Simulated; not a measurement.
# Charge state 0 of Be_Ca in CaO (Fm-3m), part 2 of 2

Wanted: the geometry of Be_Ca at charge 0 in CaO (Fm-3m), and the states that it brings. We take a cell of 54 host atoms with 1 Ca taken out and 1 Be put in.

Plane-wave PAW DFT, r2SCAN; relaxation and single points of a defect supercell.

So far: Starting point; Relaxation, r2SCAN.

### 3. Single point

Level of this step: plane-wave PAW DFT, r2SCAN; single point of a neutral defect supercell on the structure relaxed with r2SCAN; PAW set soft_1.

Defect states can disperse in a cell of this size, so the energy is taken again at a 2×2×2 shifted mesh, on the relaxed structure. This run also reports how far each state near the gap is spread.

The sampling is now a 2×2×2 shifted mesh.

The input, q0.point/input.yaml:

```yaml
crystal:
  checkpoint: "../q0.relax.run"
  host: checkpoint
basis:
  ecutwfc: 500
  xc_grid: 2
hamiltonian:
  xc: r2scan
  pseudopotentials: { kind: paw, paw: { folder: soft_1 } }
kpoints:
  mp_grid: { grid: [2, 2, 2], shift: [0.5, 0.5, 0.5] }
scf:
  occupations: { method: fermi_dirac, width: 0.01 }
  max_iter: 100
output:
  forces: true
  eigenvalues: true
  charged_corrections:
    epsilon: 3.85
    static_epsilon: 16.67
    defect_position: [0.666667, 0.666667, 0.333333]
  eigenstates: { localisation: true }
  populations: true
  band_densities: [{ bands: [v1, v1] }, { bands: [c1, c1] }]
  write_density: true
  write_potential: true
  volumetric_format: npy
checkpoint:
  read: "../q0.relax.run"
  write: "../q0.point.run"
  compress: false
  write_wavefunctions: false
  write_every: 100000
```

On the command line:

```bash
$ dft run input.yaml --threads 4 --pin off --max-ram 7536MiB --backend cpu --events-out ev --progress --plain --runs-dir out
```

Numbers of over 12 decimals in the logs are rounded to 6 here.

What it wrote:

```text
[...]
crystal.checkpoint: the structure is that of <dir>, a `relax` run, at its step 11: its result, under r2scan at a charge of 0 e; 54 atoms read, 0 with a starting moment; crystal.structure_sha256 for this input is
[...]
Crystal: 54 atoms, lattice volume = 744.345 Å³
Basis set: ecut = 500 eV, 18883 PW (Γ), exchange–correlation on 150×150×150 points (8 copies of the dense FFT grid, shifted against one another)
Bands: 266, of which v1, the nominal top of the filled ones, is band 212 counted from 1 (211 counted from 0)
Symmetry: 1 space group operations
[...]
k-points: 4 of 8 (time reversal used)
[...]
Stability of the state it starts from, as read at its close in the unpolarized treatment: not read negative (Ritz values of 1 − χ₀K, real part plus size of imaginary part, from 1.0 to 1.7, by its mixing steps under no symmetry)
[...]
SCF iter   6: F=-62909.575286 eV  HF=-62909.575286 eV  |F-HF|=1.16e-9  |Δ(HF+E_count)|=   1.65e-8  Δρ=1.45e-6  dr2=1.01e-8  dr2_τ=1.60e-9  ethr=2.36e-11  ⟨swp⟩=20.8  Hψ=8630  notcnv=0
SCF 1 converged in 6 iterations: F = -62909.575286 eV  dr2 = 1.01e-8
[...]
SCF converged after 6 iterations
Free energy (F): -62909.575286 eV
[...]
Internal energy: -62909.575286 eV  (E = F + TS)
E sigma→0 (E₀):  -62909.575286 eV
Fermi energy:    9.411466 eV
[...]
--- Forces (eV/Å), atoms counted from 1 ---
  atom   1  Ca     0.00470740     0.00262525     0.00933240
  atom   2  O      0.01036603    -0.00625969     0.00184525
  [... 6 atoms left out ...]
  atom   9  Ca    -0.00409913     0.00588351     0.00655961
  [... 3 atoms left out ...]
  atom  13  Ca    -0.00096238     0.00658525     0.00770862
  [... 1 atom left out ...]
  atom  15  Ca    -0.00454727     0.00746569     0.01045505
  [... 12 atoms left out ...]
  atom  28  O     -0.00374018    -0.01972540    -0.01523910
  [... 3 atoms left out ...]
  atom  32  O      0.00063435    -0.00772772    -0.02140665
  [... 1 atom left out ...]
  atom  34  O      0.00881003    -0.00365567    -0.00397819
  [... 9 atoms left out ...]
  atom  44  O      0.01960076     0.00045685     0.00013056
  [... 1 atom left out ...]
  atom  46  O     -0.00731505    -0.01856330    -0.00676575
  [... 3 atoms left out ...]
  atom  50  O     -0.00472174    -0.00561218    -0.01840995
  atom  51  Be    -0.00824420     0.01596805     0.02672780
  [... 3 atoms left out ...]
  max |Σ_I F_I| component: 1.51e-2 eV/Å
--- Band table (eV) ---
[...]
[... further k-points left out ...]
--- Löwdin populations: 54 sites ---
  site symbol       q [e]
     0     Ca      8.3352
     1      O      7.3672
  [... 6 atoms left out ...]
     8     Ca      8.3332
  [... 3 atoms left out ...]
    12     Ca      8.3331
  [... 1 atom left out ...]
    14     Ca      8.3331
  [... 12 atoms left out ...]
    27      O      7.3654
  [... 3 atoms left out ...]
    31      O      7.3653
  [... 1 atom left out ...]
    33      O      7.3653
  [... 9 atoms left out ...]
    43      O      7.3722
  [... 1 atom left out ...]
    45      O      7.3721
  [... 3 atoms left out ...]
    49      O      7.3721
    50     Be      0.4448
  [... 3 atoms left out ...]
  spilling = 0.018664 (of n_electrons = 424.000000)
--- Band densities, each state counted as filled ---
  window                                       electrons  max residual (eV)  cut levels
  bands: [v1, v1]                               2.000000             1.3e-9           0
  bands: [c1, c1]                               2.000000             2.1e-5           0
```

It took 42 s on 4 threads of Intel Xeon Platinum 8559C (Emerald Rapids), shared host; peak memory 4.7 GiB; 2.6 min of CPU time.

Under r2SCAN at a 2×2×2 shifted mesh the largest force component on this structure is 0.03 eV/Å.

From eigenstates.tsv, first k-point; energies on the run's zero. The participation number counts the atoms that a state is spread over, of 54; bands count from 0.

```csv
spin,band,energy (eV),occupation,participation,largest share on,share
both,206,6.853,2.00,16.8,O46,0.12
both,207,6.873,2.00,21.5,O44,0.12
both,208,6.946,2.00,14.5,O46,0.16
both,209,6.993,2.00,16.2,O44,0.16
both,210,7.117,2.00,11.9,O44,0.24
both,211,7.132,2.00,11.0,O50,0.20
both,212,11.917,0.00,44.6,Ca23,0.03
both,213,11.932,0.00,43.6,Ca29,0.03
both,214,11.944,0.00,43.4,Ca23,0.04
both,215,12.336,0.00,39.8,Ca23,0.05
both,216,12.404,0.00,40.3,Ca19,0.06
```

Under r2SCAN at the first k-point of a 2×2×2 shifted mesh, the highest filled state is spread over 11 of 54 atoms, and the lowest empty one, 4.78 eV above it, is spread over 45 of 54 atoms.

Valence electrons by atom (Löwdin), nearest atoms first, with the excess over far atoms of the same element, which can also hold differences between inequivalent host sites (the log counts sites from 0):

```csv
atom,distance from the centre (Å),electrons,excess
Be51,0.99,0.445,-
O32,2.06,7.365,-0.001
O28,2.06,7.365,-0.001
O34,2.07,7.365,-0.001
O44,2.59,7.372,0.006
O50,2.59,7.372,0.006
O46,2.60,7.372,0.006
Ca13,3.30,8.333,-0.003
```

Smooth density of the highest filled band in the ac plane at fractional y = 0.667, through the centre, with atoms of Ca and Be within 0.45 Å of it.

Ten steps, logarithmic in the rise over the least value, from '_' (-0.02 × 1e-3 Å⁻³) to '@' (3.99 × 1e-3 Å⁻³), each cell a mean:
```
##%%**========--::------------==----++**++==--::::::::==++
++####++++++++==--::----::--==++++==--++++--::::----------
::==++====++++++--::..::::::==++++++==--====--::::------::
::--====----====--::..::::::::--======::--====----::::::::
::--======::::----::::------::::::--------==++==--::::::::
::--======--::--====::::--==--::::--======++++++==--::::::
--::--------::==****==::::----::::--++**++++++++==--::----
----::::::::..--++++==::..::::....--++++++----==----::----
--==--::::::::::--====----------::--++++++==::::::::::::::
------::--------::----::--==++++==::==****==--::------::::
::----::::--------------::--++**++--==**##**==--..==--::::
::------::::::------==++==--==++++==--**##%%##**==__----::
::--==++==::..::::--==++**++--====----++%%@@@@%%**==::--::
::--==++++==--::----==++****++==------==##%%@@@@%%**--====
**++========--========--==++====--::::--++##%%@@%%##++++##
##%%**==--::::--++++==::::------::::::..::==**######**==**
######++====----==++++==----====--::::::::--++##%%%%##++++
++**++====++++==--====------==++==------====**##@@@@@@##++
------::--++++++==::::::::::--====----++******##%%@@@@%%**
--::--::::--======::::::::::::::::::--++##%%%%##%%@@@@%%##
--::----::::------::..::----::::..::--++##%%%%%%%%##%%##**
--::------::..::--::..::------::::::==****##%%%%%%##****++
**==------::..::----::::::::--::::--++**++++**##**++++++**
**++::::::::::::--------::::::::::==++**++------==----++##
```
Columns run along a (10.2 Å), rows up along c (10.2 Å). Atoms in or near the plane, at fractional coordinates: Ca at (0.99, 0.01), Ca at (0.99, 0.33), Ca at (0.00, 0.67), Ca at (0.33, 0.00), Ca at (0.32, 0.33), Ca at (0.32, 0.67), Ca at (0.67, 0.01), Be at (0.55, 0.37), Ca at (0.67, 0.66).

Smooth density of the lowest empty band in the ac plane at fractional y = 0.667, through the centre, with atoms of Ca and Be within 0.45 Å of it.

Ten steps, logarithmic in the rise over the least value, from '0' (0.00 × 1e-2 Å⁻³) to '9' (1.13 × 1e-2 Å⁻³), each cell a mean:
```
98876677999987666789999777789
88776667789987666678898777778
77766666678887666666777777777
66666667667777666666666667777
76666667777777766666666667777
87666667888777777887766677899
98766678899877778999877677999
99876778999987678999997777899
99987778999976666899998766789
99977777789875555678998766678
88876666667764444456787766666
77776666666665333444566666666
77777777666665432333455666666
87777778887666542332234567778
98766778999866542443223457899
99766678899975443443201356789
99876678999975433333100245789
88877777888986543332100245678
77777777777776654432211245677
66666677776666665444333345666
66666678876667776655544455677
87666678997767778887665556788
98766678999877778999876667888
99876678999987678999998767899
```
Columns run along a (10.2 Å), rows up along c (10.2 Å). Atoms in or near the plane, at fractional coordinates: Ca at (0.99, 0.01), Ca at (0.99, 0.33), Ca at (0.00, 0.67), Ca at (0.33, 0.00), Ca at (0.32, 0.33), Ca at (0.32, 0.67), Ca at (0.67, 0.01), Be at (0.55, 0.37), Ca at (0.67, 0.66).

Electrostatic potential energy in the ac plane at fractional y = 0.667, through the centre, with atoms of Ca and Be within 0.45 Å of it. With pseudopotentials it is smooth inside the atoms' cores, unlike the true potential.

Ten even steps from '0' (-58 eV) to '9' (13 eV), each cell a mean:
```
02589998510168999841037999862
55789999864468999986557899997
88899999998889999999888999999
99999999999999999999999999999
99999998899999999999999999999
89999986668999998778999998766
36899985114799998533689998631
02699986100489998510158999730
01589998510379999730037999862
54689999865579999975347899987
88889999998889999998778999999
99999999999999999999999999999
99999999999999888999999999999
89999987678999866799999998767
47999985225899864579999998632
03799985100489986578999999620
01589998410379999889999999851
44689999864578999999999999986
88899999998889999999999999999
99999999999999999999999999999
99999999999999999899999999888
79999987678999998767899998766
36899986224799998421479998621
02799986200379998510048999730
```
Columns run along a (10.2 Å; values clipped at the 3rd and 97th percentile), rows up along c (10.2 Å). Atoms in or near the plane, at fractional coordinates: Ca at (0.99, 0.01), Ca at (0.99, 0.33), Ca at (0.00, 0.67), Ca at (0.33, 0.00), Ca at (0.32, 0.33), Ca at (0.32, 0.67), Ca at (0.67, 0.01), Be at (0.55, 0.37), Ca at (0.67, 0.66).

From the caveats of place-levels on the r2SCAN run of this state at a 2×2×2 shifted mesh, each cut to its opening words:

- charge 0: its alignment with the host at atomic sites is doubtful: the cell is too small to show whether the defect's potential has decayed: take a larger one
- charge 0: the far atoms show a dipole or second moment of the defect's charge, for which the correction takes or leaves out 0.186 eV: further moments aren't read, and [...]

### 4. Results

| Property | Result |
| --- | --- |
| charge | 0 |
| total moment | none, the run has no spin polarisation |
| energy gained in the first finished relaxation of this state as set up | 3.17 eV, from the randomly displaced start |
| largest displacement from the ideal sites | 0.98 Å |
| neighbours of Be51 | O 1.63, O 1.63, O 1.63, Ca 2.73, Ca 2.73, Ca 2.73 Å |
| move of Be51 off its site | 0.98 Å |
| highest filled state at the first k-point | spread over 11 of 54 atoms |
| lowest empty state at the first k-point | 4.78 eV above it, spread over 45 of 54 atoms |

In words: At charge 0 the cell relaxes by 3.17 eV from its start (a figure that depends in part on that start) in its first finished relaxation; after the last one (r2SCAN) atoms stand up to 0.98 Å from the ideal sites; at the first k-point the highest filled state is spread over 11 of 54 atoms and the lowest empty one lies 4.78 eV above it. place-levels (r2SCAN) holds charge 0 at 0 μB, and puts (+1/0) at 0.00 eV (with band filling) and (0/−1) at 4.23 eV (with band filling) above the valence top, with a gap of 4.20 eV. The energy fell by 3.170 eV from the randomly displaced start; against the sites as typed, Be51 ends farthest off, by 0.98 Å, once the mean shift is taken out. Be51 ends 0.99 Å from where it was put, so the defect's name tells the start alone. Keep in mind: r2SCAN makes the gap too small and tends to spread out bound carriers.

[Logs are printed without paths, hosts, clocks, repeated set-up lines and the standing remarks that a program may print on its own settings, such as how far it seeks lower states.]

[Hosts, paths, dates, database ids (printed as entryN), source tags and the programs' standing remarks are cut or masked in the printed files.]

[A defect's name tells the site on which it was built; relaxed atoms can leave that site.]

[For some hosts the program warned that the k-mesh of the response run may be too coarse for force constants and the static dielectric constant; such warnings are not shown here.]
